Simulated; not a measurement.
# V_O (site 2) (+2) in a 88-atom cell of Sc2Si2O7 (C2/m), part 2 of 2

How does the lattice of Sc2Si2O7 (C2/m) respond to V_O (site 2) at charge +2, and which states lie at the filling edge? The model is a cell of 88 host atoms with 1 O taken out.

Plane-wave PAW DFT, PBEsol; relaxation and single points of a defect supercell at fixed charge in a uniform background.

So far. Step 2 (Geometry, PBEsol): Among the atoms that came to bonding distance: Si4–O11 1.75 Å (from 2.64); Si69–O75 1.75 Å (from 2.64).

**3. Levels and charges at this geometry**

Level of this step: plane-wave PAW DFT, PBEsol; single point of a charged defect supercell on the structure relaxed with PBEsol.

This run also reports how far each state near the gap is spread.

Input file qp2.point/input.yaml:

```yaml
crystal:
  checkpoint: "../qp2.relax.run"
  host: checkpoint
total_charge: 2
basis:
  ecutwfc: 420
  xc_grid: 2
hamiltonian:
  xc: pbesol
kpoints:
  mp_grid: { grid: [1, 1, 1], shift: [0.25, 0.25, 0.25] }
scf:
  occupations: { method: fixed }
  max_iter: 80
output:
  forces: true
  eigenvalues: true
  charged_corrections:
    epsilon: [[3.73, 0.0, 0.05], [0.0, 3.63, 0.0], [0.05, 0.0, 3.43]]
    static_epsilon: [[12.14, 0.0, -0.56], [0.0, 10.01, 0.0], [-0.56, 0.0, 9.26]]
    defect_position: [0.5, 0.5, 0.25]
  eigenstates: { localisation: true }
  populations: true
  band_densities: [{ bands: [v1, v1] }, { bands: [c1, c1] }]
  write_density: true
  write_potential: true
  volumetric_format: npy
  elf: true
checkpoint:
  read: "../qp2.relax.run"
  write: "../qp2.point.run"
  compress: false
  write_wavefunctions: false
  write_every: 100000
```

Launch:

```sh
> dft run input.yaml --threads 4 --pin off --max-ram 6594MiB --backend cpu --events-out ev --progress --plain --runs-dir out
```

Numbers of over 12 decimals in the logs are rounded to 6 here.

The log of the run:

```text
[...]
crystal.checkpoint: the structure is that of <dir>, a `relax` run, at its step 9: its result, under pbesol at a charge of 2 e; 87 atoms read, 0 with a starting moment; crystal.structure_sha256 for this input is
[...]
Crystal: 87 atoms, lattice volume = 1007.894 Å³
Basis set: ecut = 420 eV, 19713 PW (Γ), exchange–correlation on 144×144×128 points (8 copies of the dense FFT grid, shifted against one another)
Bands: 371, of which v1, the nominal top of the filled ones, is band 284 counted from 1 (283 counted from 0)
Symmetry: 1 space group operations
[...]
k-points: 1
[...]
Stability of the state it starts from, as read at its close in the unpolarized treatment: not read negative (Ritz values of 1 − χ₀K, real part plus size of imaginary part, from 1.0 to 1.4, by its mixing steps under no symmetry)
[...]
SCF iter   1: F=—  HF=-74730.090650 eV  |F-HF|=—  |Δ(HF+E_count)|=         —  Δρ=1.67e-6  dr2=1.99e-8  ethr=1.11e-11  ⟨swp⟩=3.0  Hψ=893  notcnv=0
[...]
SCF iter   2: F=-74730.090650 eV  HF=-74730.090650 eV  |F-HF|=3.68e-9  |Δ(HF+E_count)|=   1.86e-9  Δρ=6.74e-7  dr2=4.24e-9  ethr=3.51e-12  ⟨swp⟩=7.0  Hψ=1873  notcnv=0
SCF 1 converged in 2 iterations: F = -74730.090650 eV  dr2 = 4.24e-9
[...]
SCF converged after 2 iterations
Free energy (F): -74730.090650 eV
[...]
Internal energy: -74730.090650 eV  (E = F + TS)
E sigma→0 (E₀):  -74730.090650 eV
Fermi energy:    6.051219 eV
[...]
--- Forces (eV/Å), atoms counted from 1 ---
  atom   1  Sc    -0.00126863     0.00028477     0.00071656
  atom   2  Sc    -0.00049372     0.00003099    -0.00077800
  [... 1 atom left out ...]
  atom   4  Si    -0.00048099     0.00031105    -0.00066731
  atom   5  O     -0.00033512    -0.00028546     0.00014940
  [... 2 atoms left out ...]
  atom   8  O     -0.00002902     0.00019230    -0.00018525
  [... 1 atom left out ...]
  atom  10  O     -0.00034169     0.00042160    -0.00006608
  [... 40 atoms left out ...]
  atom  51  O      0.00042871     0.00065457     0.00026427
  atom  52  O      0.00028712    -0.00046601    -0.00020950
  [... 16 atoms left out ...]
  atom  69  Si     0.00093725    -0.00034958    -0.00028665
  [... 2 atoms left out ...]
  atom  72  O     -0.00079545     0.00002513    -0.00083483
  atom  73  O     -0.00074407    -0.00000141    -0.00056046
  [... 2 atoms left out ...]
  atom  76  O     -0.00065966     0.00033368     0.00031459
  [... 11 atoms left out ...]
  max |Σ_I F_I| component: 1.66e-5 eV/Å
[...]
F Makov-Payne    = n/a  (the rows are of the electrons' constant alone; dft place-levels tells what screens the charge)
[...]
--- Band table (eV) ---
[...]
--- Löwdin populations: 87 sites ---
  site symbol       q [e]
     0     Sc      9.6880
     1     Sc      9.6880
  [... 1 atom left out ...]
     3     Si      2.3633
     4      O      6.7516
  [... 2 atoms left out ...]
     7      O      6.7516
  [... 1 atom left out ...]
     9      O      6.7428
  [... 40 atoms left out ...]
    50      O      6.7422
    51      O      6.7421
  [... 16 atoms left out ...]
    68     Si      2.3632
  [... 2 atoms left out ...]
    71      O      6.7516
    72      O      6.7517
  [... 2 atoms left out ...]
    75      O      6.7427
  [... 11 atoms left out ...]
  spilling = 0.007917 (of n_electrons = 568.000000)
--- Band densities, each state counted as filled ---
  window                                       electrons  max residual (eV)  cut levels
  bands: [v1, v1]                               2.000000             1.0e-9           0
  bands: [c1, c1]                               2.000000             2.6e-5           0
```

The job ended after 23 s (4 threads of Arm Neoverse V2, shared host; peak memory 2 GiB).

States next to the filling edge at the first k-point, on the run's own zero (eigenstates.tsv). The participation number counts the atoms that a state is spread over, of 87; bands count from 0.

| spin | band | energy (eV) | occupation | participation | largest share on | share |
| --- | --- | --- | --- | --- | --- | --- |
| both | 278 | 5.830 | 2.00 | 33.7 | O27 | 0.04 |
| both | 279 | 5.895 | 2.00 | 10.9 | O44 | 0.14 |
| both | 280 | 5.904 | 2.00 | 28.7 | O53 | 0.06 |
| both | 281 | 5.955 | 2.00 | 10.3 | O21 | 0.14 |
| both | 282 | 6.035 | 2.00 | 10.3 | O55 | 0.14 |
| both | 283 | 6.051 | 2.00 | 19.2 | O33 | 0.09 |
| both | 284 | 10.677 | 0.00 | 25.2 | Sc12 | 0.07 |
| both | 285 | 10.774 | 0.00 | 13.4 | Sc12 | 0.13 |
| both | 286 | 10.796 | 0.00 | 22.9 | Sc45 | 0.07 |
| both | 287 | 10.827 | 0.00 | 19.5 | Sc77 | 0.10 |
| both | 288 | 10.937 | 0.00 | 16.6 | Sc12 | 0.11 |

Under PBEsol at one point at (¼, ¼, ¼), the highest filled state is spread over 19 of 87 atoms, and the lowest empty one, 4.63 eV above it, is spread over 25 of 87 atoms.

Löwdin populations of the atoms near the centre, and their excess over far atoms of the same element, which can also hold differences between inequivalent host sites (the log counts sites from 0):

| atom | distance from the centre (Å) | electrons | excess |
| --- | --- | --- | --- |
| Si4 | 2.32 | 2.363 | 0.020 |
| Si69 | 2.32 | 2.363 | 0.020 |
| O76 | 2.39 | 6.743 | -0.004 |
| O10 | 2.39 | 6.743 | -0.004 |
| O5 | 2.66 | 6.752 | 0.004 |
| O72 | 2.66 | 6.752 | 0.004 |
| O8 | 2.66 | 6.752 | 0.004 |
| O73 | 2.67 | 6.752 | 0.004 |

Smooth density of the highest filled band in the ab plane at fractional z = 0.250, through the centre, with atoms of O and Si within 0.45 Å of it.

Ten steps, logarithmic in the rise over the least value, from '_' (0.00 Å⁻³) to '@' (0.11 Å⁻³), each cell a mean:
```
________________________--**%%##--..________________________
________________________::==++--____________________________
__________________________....______________________________
______________..::::..______________________________________
____________..::====::______________________________________
__________..::::----::______________________________________
________..--==--::..________________________________________
________..--==::..__________________________________________
__________......____________________________________________
::--::..____________________________________________________
####++::__________________________________________________::
@@%%==..______________________________________________..==##
##--..________________________________________________--**%%
--____________________________________________________--==++
________________________________________________________....
____________________________________________..::::..________
____________________________________________::--==::________
________________________________________..::::----::________
______________________________________..--==--::..__________
______________________________________..--==--..____________
________________________________________......______________
______________________________::--::..______________________
____________________________::####++::______________________
________________________..==##@@%%==..______________________
```
Columns run along a (10.7 Å), rows up along b (10.7 Å). Atoms in or near the plane, at fractional coordinates: O at (0.00, 0.00), Si at (0.11, 0.61), Si at (0.39, 0.89), O at (0.00, 0.50), Si at (0.61, 0.11), Si at (0.89, 0.39), O at (0.50, 0.00).

Smooth density of the lowest empty band in the ab plane at fractional z = 0.250, through the centre, with atoms of O and Si within 0.45 Å of it.

Values in units of 1e-3 Å⁻³, 13 rows by 16 columns, each cell a mean:
```
0.1 0.1 0.2 0.2 0.2 0.3 0.1 0.4 0.1 0.1 0.3 0.2 0.1 0.1 0.1 0.2
0.1 0.3 0.6 0.4 0.4 1.4 0.5 0.1 0.1 0.6 1.0 0.6 0.4 1.3 0.5 0.1
0.1 0.4 0.3 0.1 0.7 1.4 0.5 0.1 0.1 0.5 0.7 0.2 0.7 1.4 0.5 0.1
0.1 0.3 0.7 0.8 0.2 0.2 0.4 0.2 0.0 0.2 0.4 0.4 0.2 0.4 0.5 0.2
0.1 0.5 1.7 0.9 0.3 0.8 0.6 0.2 0.1 0.8 1.8 0.5 0.4 1.0 0.8 0.2
0.2 0.1 0.3 0.2 0.3 0.4 0.2 0.0 0.1 0.4 0.5 0.1 0.3 0.5 0.3 0.1
0.5 0.1 0.1 0.1 0.0 0.1 0.1 0.0 0.0 0.0 0.1 0.1 0.0 0.0 0.0 0.5
0.1 0.3 0.7 0.5 0.2 0.7 0.8 0.2 0.0 0.2 0.5 0.5 0.2 0.5 0.2 0.1
0.1 0.7 1.0 0.5 0.3 1.5 1.0 0.1 0.1 0.6 0.8 0.3 0.6 2.0 0.8 0.2
0.1 0.3 0.3 0.3 0.2 0.3 0.3 0.1 0.1 0.3 0.2 0.3 0.5 0.4 0.3 0.2
0.0 0.4 1.6 1.2 0.2 0.8 0.8 0.2 0.0 0.4 1.6 1.2 0.1 0.4 0.5 0.2
0.0 0.2 0.8 0.4 0.4 0.9 0.6 0.2 0.0 0.2 0.9 0.5 0.3 0.6 0.4 0.1
0.3 0.0 0.1 0.0 0.1 0.2 0.1 0.1 0.7 0.1 0.1 0.1 0.1 0.1 0.1 0.1
```
Columns run along a (10.7 Å), rows up along b (10.7 Å). Atoms in or near the plane, at fractional coordinates: O at (0.00, 0.00), Si at (0.11, 0.61), Si at (0.39, 0.89), O at (0.00, 0.50), Si at (0.61, 0.11), Si at (0.89, 0.39), O at (0.50, 0.00).

Electrostatic potential energy in the ab plane at fractional z = 0.250, through the centre, with atoms of O and Si within 0.45 Å of it. With pseudopotentials it is smooth inside the atoms' cores, unlike the true potential.

Ten even steps from '0' (-36 eV) to '9' (13 eV), each cell a mean:
```
159999999987740159999999987740
799999999852256799999999853356
999999998610048999999998620047
999999998610268999999998631368
999999998766789999999988767789
999999999999999999987788889999
999888899999999999864468999999
987435799999999998620268999999
973003799999999998633579999999
862015899999999998877899999999
335568999999999999999999999996
017899999999999999999999999960
159999999999999999999999987740
799999999888899999999999852246
999999998656799999999998610048
999999985214799999999998610268
999999874125899999999998766789
999999886568999999999999989999
999888888889999999888899999999
987546789999999987435799999999
973004799999999973003799999999
862016899999999862015899999999
335568999999996335568999999996
017889999999960017889999999960
```
Columns run along a (10.7 Å; values clipped at the 3rd and 97th percentile), rows up along b (10.7 Å). Atoms in or near the plane, at fractional coordinates: O at (0.00, 0.00), Si at (0.11, 0.61), Si at (0.39, 0.89), O at (0.00, 0.50), Si at (0.61, 0.11), Si at (0.89, 0.39), O at (0.50, 0.00).

From the caveats of place-levels on the PBEsol run of this state at one point at (¼, ¼, ¼), each cut to its opening words:

- charge +2: how wide its charge is, is not read beside other atoms or cores, and a band state would take no correction
- charge +2: the far atoms show a dipole or second moment of the defect's charge, for which the correction takes or leaves out 0.125 eV: further moments aren't read, and [...]

**4. Results**

| Quantity | Value |
| --- | --- |
| charge | +2 |
| total moment | none, the run has no spin polarisation |
| energy gained in the first finished relaxation of this state as set up | 11.35 eV, from the randomly displaced start |
| largest displacement from the ideal sites | 0.70 Å |
| atoms nearest to the centre | Si 2.32, Si 2.32, O 2.39, O 2.39, O 2.66, O 2.66, O 2.66, O 2.67 Å |
| correction by place-levels, image charge and alignment (PBEsol) | 0.45 eV |
| highest filled state at the first k-point | spread over 19 of 87 atoms |
| lowest empty state at the first k-point | 4.63 eV above it, spread over 25 of 87 atoms |

What this shows: At charge +2 the cell relaxes by 11.35 eV from its start (a figure that depends in part on that start) in its first finished relaxation; after the last one (PBEsol) atoms stand up to 0.70 Å from the ideal sites; at the first k-point the highest filled state is spread over 19 of 87 atoms and the lowest empty one lies 4.63 eV above it. place-levels (PBEsol) holds charge +2 at 0 μB, and puts (+2/+1) at 4.35 eV (no change of the lowest state) above the valence top, with a gap of 4.43 eV. The energy fell by 11.352 eV from the randomly displaced start; against the sites as typed, Si4 ends farthest off, by 0.70 Å, once the mean shift is taken out. What this leaves open: one k-point off the zone centre stands for the whole zone; PBEsol makes the gap too small and tends to spread out bound carriers.

[Logs are printed without paths, hosts, clocks, repeated set-up lines and the standing remarks that a program may print on its own settings, such as how far it seeks lower states.]

[Hosts, paths, dates, database ids (printed as entryN), source tags and the programs' standing remarks are cut or masked in the printed files.]

[A defect's name tells the site on which it was built; relaxed atoms can leave that site.]

[For some hosts the program warned that the k-mesh of the response run may be too coarse for force constants and the static dielectric constant; such warnings are not shown here.]
